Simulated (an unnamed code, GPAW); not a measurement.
# MgHg2P2 (model structure): optical spectrum from first principles, part 2 of 3

Aim: the dielectric function of MgHg2P2 (model structure), and the optical constants that follow from it. The structure is a model built here, which may or may not match a known phase. It was built so: All Ca replaced by Mg and Cd replaced by Hg in the P-3m1 structure of CaCd2P2. The cell is first relaxed with the unnamed code.

GPAW 26.7.0; DFT, PBE, plane-wave PAW (GPAW data sets), scalar-relativistic, RPA, optical limit.

So far: Set-up; Relaxation.

**3. Ground state**

First the ground state: is it a metal or has it a gap?

This step: DFT, PBE, plane-wave PAW (GPAW data sets), scalar-relativistic, ground state (GPAW 26.7.0).

The input, gs.py:

```python
from ase import Atoms
from ase.dft.bandgap import bandgap
from gpaw import GPAW, PW, FermiDirac

atoms = Atoms(['Hg', 'Hg', 'P', 'P', 'Mg'],
              cell=[[4.208047152988, 0.000000000000, 0.000000000000],
                    [-2.104023576494, 3.644275734810, 0.000000000000],
                    [0.000000000000, 0.000000000000, 6.999282849800]],
              scaled_positions=[[0.666666666667, 0.333333333333, 0.357148372100],
                                [0.333333333333, 0.666666666667, 0.642851627900],
                                [0.666666666667, 0.333333333333, 0.791323552900],
                                [0.333333333333, 0.666666666667, 0.208676447100],
                                [0.000000000000, 0.000000000000, 0.000000000000]],
              pbc=[True, True, True])
atoms.calc = GPAW(mode=PW(500), xc='PBE', kpts={'size': (6, 6, 3), 'gamma': True},
                  occupations=FermiDirac(0.05), maxiter=150, txt='gs.txt')
print('energy (eV)', atoms.get_potential_energy())
print('Fermi level (eV)', atoms.calc.get_fermi_level())
print('valence electrons', atoms.calc.get_number_of_electrons())
print('gap (eV)', bandgap(atoms.calc, output=None)[0])
print('direct gap (eV)', bandgap(atoms.calc, direct=True, output=None)[0])
atoms.calc.write('gs.gpw')
```

Run with:

```console
$ OMP_NUM_THREADS=1 python gs.py
```

Numbers of over 12 decimals in the logs are rounded to 6 here.

Output:

```text
__  _  _
 | _ |_)|_||  |
 |__||  | ||/\| - 26.7.0

Versions:
  Python: 3.12.14
  ASE:    3.29.0
  Numpy:  2.5.5
  Scipy:  1.18.1
  Libxc:  7.0.0

Input parameters:
  mode=PW(ecut=500.0),
  kpts=MonkhorstPack(size=(6, 6, 3), gamma=True),
  maxiter=150,
  occupations=Occupations(name='fermi-dirac', width=0.05, fixmagmom=False),
  xc=XC(name='PBE')

Diagonalizing LCAO Hamiltonian
Converting LCAO to pw mode

         Hg  P

             Hg
         P

       Mg

Atoms  # Å, Bohr magnetons
|   | symbol |         x |        y |        z |    initial magnetic moments |
| 0 |     Hg |  2.104024 | 1.214759 | 2.499782 | ( 0.0000,  0.0000,  0.0000) |
| 1 |     Hg | -0.000000 | 2.429517 | 4.499500 | ( 0.0000,  0.0000,  0.0000) |
| 2 |      P |  2.104024 | 1.214759 | 5.538697 | ( 0.0000,  0.0000,  0.0000) |
| 3 |      P | -0.000000 | 2.429517 | 1.460585 | ( 0.0000,  0.0000,  0.0000) |
| 4 |     Mg |  0.000000 | 0.000000 | 0.000000 | ( 0.0000,  0.0000,  0.0000) |

Unit cell  # Å
| periodic |         x |        y |        z |  lengths |     angles |
|      yes |  4.208047 | 0.000000 | 0.000000 | 4.208047 |  90.000000 |
|      yes | -2.104024 | 3.644276 | 0.000000 | 4.208047 |  90.000000 |
|      yes |  0.000000 | 0.000000 | 6.999283 | 6.999283 | 120.000000 |

Number of symmetries: 12
Symmetry operations  # r_c * U_cc + t_c -> r_c
|    | kind |            matrix            |
|  0 |  σ   |  1, 1, 0,  0,-1, 0,  0, 0, 1 |
|  1 |  S6  |  1, 1, 0, -1, 0, 0,  0, 0,-1 |
|  2 |  E   |  1, 0, 0,  0, 1, 0,  0, 0, 1 |
|  3 |  C2  |  1, 0, 0, -1,-1, 0,  0, 0,-1 |
|  4 |  C2  |  0, 1, 0,  1, 0, 0,  0, 0,-1 |
|  5 |  C3  |  0, 1, 0, -1,-1, 0,  0, 0, 1 |
|  6 |  S6  |  0,-1, 0,  1, 1, 0,  0, 0,-1 |
|  7 |  σ   |  0,-1, 0, -1, 0, 0,  0, 0, 1 |
|  8 |  σ   | -1, 0, 0,  1, 1, 0,  0, 0, 1 |
|  9 |  i   | -1, 0, 0,  0,-1, 0,  0, 0,-1 |
| 10 |  C3  | -1,-1, 0,  1, 0, 0,  0, 0, 1 |
| 11 |  C2  | -1,-1, 0,  0, 1, 0,  0, 0,-1 |

BZ-sampling:
  Number of BZ points: 108
  Number of IBZ points: 17

  Monkhorst-Pack size: [6, 6, 3]
  Monkhorst-Pack shift: [0.083333, 0.083333, 0.0]

K-points  # in reciprocal-cell coordinates
|     |                                coordinates |     weight |
|   0 | (  0.00000000,   0.00000000,   0.00000000) | 0.00925926 |
|   1 | (  0.00000000,   0.00000000,   0.33333333) | 0.01851852 |
|   2 | (  0.16666667,   0.00000000,  -0.33333333) | 0.05555556 |
|   3 | (  0.16666667,   0.00000000,   0.00000000) | 0.05555556 |
|   4 | (  0.16666667,   0.00000000,   0.33333333) | 0.05555556 |
|   5 | (  0.33333333,  -0.16666667,   0.00000000) | 0.05555556 |
|   6 | (  0.33333333,  -0.16666667,   0.33333333) | 0.11111111 |
|   7 | (  0.33333333,   0.00000000,  -0.33333333) | 0.05555556 |
|   8 | (  0.33333333,   0.00000000,   0.00000000) | 0.05555556 |
|   9 | (  0.33333333,   0.00000000,   0.33333333) | 0.05555556 |
| ... |                                            |            |
|  16 | (  0.50000000,   0.50000000,   0.33333333) | 0.05555556 |

Plane wave coefficients: 2750
Cutoff: 500.0 eV

Spin-components: 1 (collinear spins)
Bands:           38
Projectors:      27
Spin-degeneracy: 2
Datatype:        complex128

Parallelization:
  kpt:    1
  domain: 1
  band:   1

Density:
  Valence electrons: 56.0
  Components: 1
  Grid points: [24 24 40]
  Charge: 0.0  # |e|

Potential:
  Grid points: [24 24 40]

species:
  Hg:
    name:    Mercury
    id:
    Z:       80.0
    valence: 18
    core:    62
    charge:  0.0  # [|e|]
    compensation charges:
      type: gauss
      rc: 0.41  # [Å]
      lmax: 2
    cutoffs:
      filter: 2.17  # [Å]
      core: 2.06  # [Å]
    projectors
    | kind |    occ | energy [eV] | rcut [Å] |
    |   6s |  2.000 |      -6.783 |    1.307 |
    |   5p |  6.000 |     -66.572 |    1.291 |
    |   6p |  0.000 |      -1.056 |    1.291 |
    |   5d | 10.000 |      -9.891 |    1.302 |
    |    s |        |      20.429 |    1.307 |
    |    d |        |      17.320 |    1.302 |

    Using partial waves for Hg as LCAO basis

  P:
    name:    Phosphorus
    id:
    Z:       15.0
    valence: 5
    core:    10
    charge:  0.0  # [|e|]
    compensation charges:
      type: gauss
      rc: 0.30  # [Å]
      lmax: 2
    cutoffs:
      filter: 1.69  # [Å]
      core: 1.81  # [Å]
    projectors
    | kind |    occ | energy [eV] | rcut [Å] |
    |   3s |  2.000 |     -13.968 |    0.953 |
    |   3p |  3.000 |      -5.506 |    0.953 |
    |    s |        |      13.244 |    0.953 |
    |    p |        |      21.705 |    0.953 |
    |    d |        |       0.000 |    0.953 |

    Using partial waves for P as LCAO basis

  Mg:
    name:    Magnesium
    id:
    Z:       12.0
    valence: 10
    core:    2
    charge:  0.0  # [|e|]
    compensation charges:
      type: gauss
      rc: 0.33  # [Å]
      lmax: 2
    cutoffs:
      filter: 1.86  # [Å]
      core: 0.54  # [Å]
    projectors
    | kind |    occ | energy [eV] | rcut [Å] |
    |   2s |  2.000 |     -79.840 |    1.090 |
    |   3s |  2.000 |      -4.705 |    1.090 |
    |   2p |  6.000 |     -46.613 |    1.085 |
    |   3p |  0.000 |      -1.330 |    1.085 |
    |    d |        |       0.000 |    1.037 |

    Using partial waves for Mg as LCAO basis

Reference energy: -1090367.029661  # eV

eigensolver:
  PPCG
  Converge bands: occupied
  niter=2

density mixing:
  MSR1-Mixer
  Pratt-step length: 0.05
  Maximum mixing coefficient: 0.75
  Old densities: 10
  SVD Regularization: 0.005
  Good broyden scale: 1.0
  Trust region scale: 1.0
  Backstep threshold: 4.0
  History deletion threshold: 6.0
  Fourier metric: weight=20.0, sigma=0.015

occupation numbers:
  Fermi-Dirac:
    width: 0.0500  # eV

poisson solver:
  ecut: 4000.0  # eV

xc functional:
  name: PBE with 2 nearest neighbor stencil

convergence criteria:
- Maximum [total energy] change in last 3 cyles: 0.0005 eV / valence electron
- Maximum integral of absolute [dens]ity change: 0.0001 electrons / valence electron
- Maximum integral of absolute [eigenst]ate change: 4e-08 eV^2 / valence electron
maximum number of iterations: 150

SCF iterations
|iter     |      energy | eigst |  dens |
|iter:   1||  -15.090870 | +0.05 |       |
|iter:   2||  -14.727832 | -1.81 | -1.24 |
|iter:   3||  -13.935463 | -1.43 | -1.30 |
|iter:   4||  -13.936628 | -2.18 | -1.76 |
|iter:   5||  -13.938014c| -2.65 | -1.98 |
|iter:   6||  -13.941696c| -3.12 | -2.35 |
|iter:   7||  -13.942809c| -4.19 | -3.07 |
|iter:   8||  -13.942964c| -4.92 | -3.63 |
|iter:   9||  -13.942976c| -5.97 | -4.22c|
|iter:  10||  -13.942977c| -6.97 | -4.83c|
|iter:  11||  -13.942977c| -7.55c| -5.22c|

Converged in 11 steps
Energy contributions relative to reference atoms: (reference = -1090367.029661)

Energy contributions:
  Kinetic:          49.660925
  Coulomb:         -38.595410
  Zero:             -4.362295
  External:          0.000000
  Xc:              -20.638727
  Entropy:          -0.014941
  Spinorbit:         0.000000
  ----------------------------
  Free energy:     -13.950448
  Extrapolated:    -13.942977

dipole moment: (-3.025385, -5.240121, -10.064302)  # |e|*Ang

Fermi level: 5.972
Eigenvalues  # (at kpt = [0.000, 0.000, 0.000])
| band index |      eig [eV] | occ [0-2] |
|          0 |       -70.549 |     2.000 |
|        ... |               |           |
|         19 |        -0.998 |     2.000 |
|         20 |        -0.593 |     2.000 |
|         21 |        -0.593 |     2.000 |
|         22 |         0.284 |     2.000 |
|         23 |         5.141 |     2.000 |
|         24 |         5.420 |     2.000 |
|         25 |         5.420 |     2.000 |
|         26 |         5.789 |     1.950 |
|         27 |         6.080 |     0.205 |
|         28 |         6.080 |     0.205 |
|         29 |         7.323 |     0.000 |
|         30 |         9.568 |     0.000 |
|         31 |        10.261 |     0.000 |
|         32 |        10.261 |     0.000 |
|         33 |        10.669 |     0.000 |
|         34 |        10.669 |     0.000 |
|        ... |               |           |
|         37 |        14.685 |     0.000 |

No gap
No difference between direct/indirect transitions

--- standard output ---
energy (eV) -13.942977
Fermi level (eV) 5.971760
valence electrons 56.0
gap (eV) 0.0
direct gap (eV) 0.0
```

Numbers from this step:

```
energy       : -13.94 eV
Fermi energy : 5.972 eV
electrons    : 56
```

There are states at the Fermi level within the smearing, so the occupations stay smeared and the carriers get a Drude term.

**4. Bands for the response**

At the fixed density, many empty bands are solved on the mesh of the response, since the spectrum sums over them.

This step: DFT, PBE, plane-wave PAW (GPAW data sets), scalar-relativistic, bands at fixed density (GPAW 26.7.0).

The input, nscf.py:

```python
from ase.dft.bandgap import bandgap
from gpaw import GPAW, FermiDirac

calc = GPAW('gs.gpw').fixed_density(kpts={'size': (9, 9, 5), 'gamma': True}, nbands=70, convergence={'bands': 64},
                                    occupations=FermiDirac(0.05), txt='nscf.txt')
print('gap (eV)', bandgap(calc, output=None)[0])
print('direct gap (eV)', bandgap(calc, direct=True, output=None)[0])
print('top band over the Fermi level (eV)', min(calc.get_eigenvalues(kpt=k)[63] for k in range(len(calc.get_ibz_k_points()))) - calc.get_fermi_level())
calc.write('full.gpw', mode='all')
```

Run with:

```console
$ OMP_NUM_THREADS=1 python nscf.py
```

Output:

```text
Diagonalizing LCAO Hamiltonian
Converting LCAO to pw mode
convergence criteria:
- Maximum integral of absolute [eigenst]ate change: 4e-08 eV^2 / valence electron
maximum number of iterations: 150

SCF iterations
|iter     |      energy | eigst |  dens |
|iter:   1||             | +3.01 |       |
|iter:   2||             | +1.84 |       |
|iter:   3||             | +0.81 |       |
|iter:   4||             | -0.05 |       |
|iter:   5||             | -0.63 |       |
|iter:   6||             | -1.09 |       |
|iter:   7||             | -1.56 |       |
|iter:   8||             | -2.04 |       |
|iter:   9||             | -2.51 |       |
|iter:  10||             | -2.94 |       |
|iter:  11||             | -3.40 |       |
|iter:  12||             | -3.91 |       |
|iter:  13||             | -4.37 |       |
|iter:  14||             | -4.75 |       |
|iter:  15||             | -5.14 |       |
|iter:  16||             | -5.45 |       |
|iter:  17||             | -5.75 |       |
|iter:  18||             | -6.02 |       |
|iter:  19||             | -6.28 |       |
|iter:  20||             | -6.51 |       |
|iter:  21||             | -6.75 |       |
|iter:  22||             | -6.88 |       |
|iter:  23||             | -7.05 |       |
|iter:  24||             | -7.22 |       |
|iter:  25||             | -7.45c|       |
SCF steps: 25
  __  _  _
 | _ |_)|_||  |
 |__||  | ||/\| - 26.7.0

Versions:
  Python: 3.12.14
  ASE:    3.29.0
  Numpy:  2.5.5
  Scipy:  1.18.1
  Libxc:  7.0.0

Input parameters:
  mode=PW(ecut=500.0),
  convergence={'bands': 64},
  gpts=array([24, 24, 40]),
  kpts=MonkhorstPack(size=(9, 9, 5), gamma=True),
  maxiter=150,
  nbands=70,
  occupations=Occupations(name='fermi-dirac', width=0.05, fixmagmom=False),
  parallel={},
  xc=XC(name='PBE')

--- standard output ---
gap (eV) 0.0
direct gap (eV) 0.0
top band over the Fermi level (eV) 20.763248
```

(Continued in part 3 of 3.)

[Machine, clock and banner lines and Python warnings are left out of the logs.]

[Logs are printed without paths, hosts, clocks, repeated set-up lines and the standing remarks that a program may print on its own settings, such as how far it seeks lower states.]

[Hosts, paths, dates, database ids (printed as entryN), source tags and the programs' standing remarks are cut or masked in the printed files.]
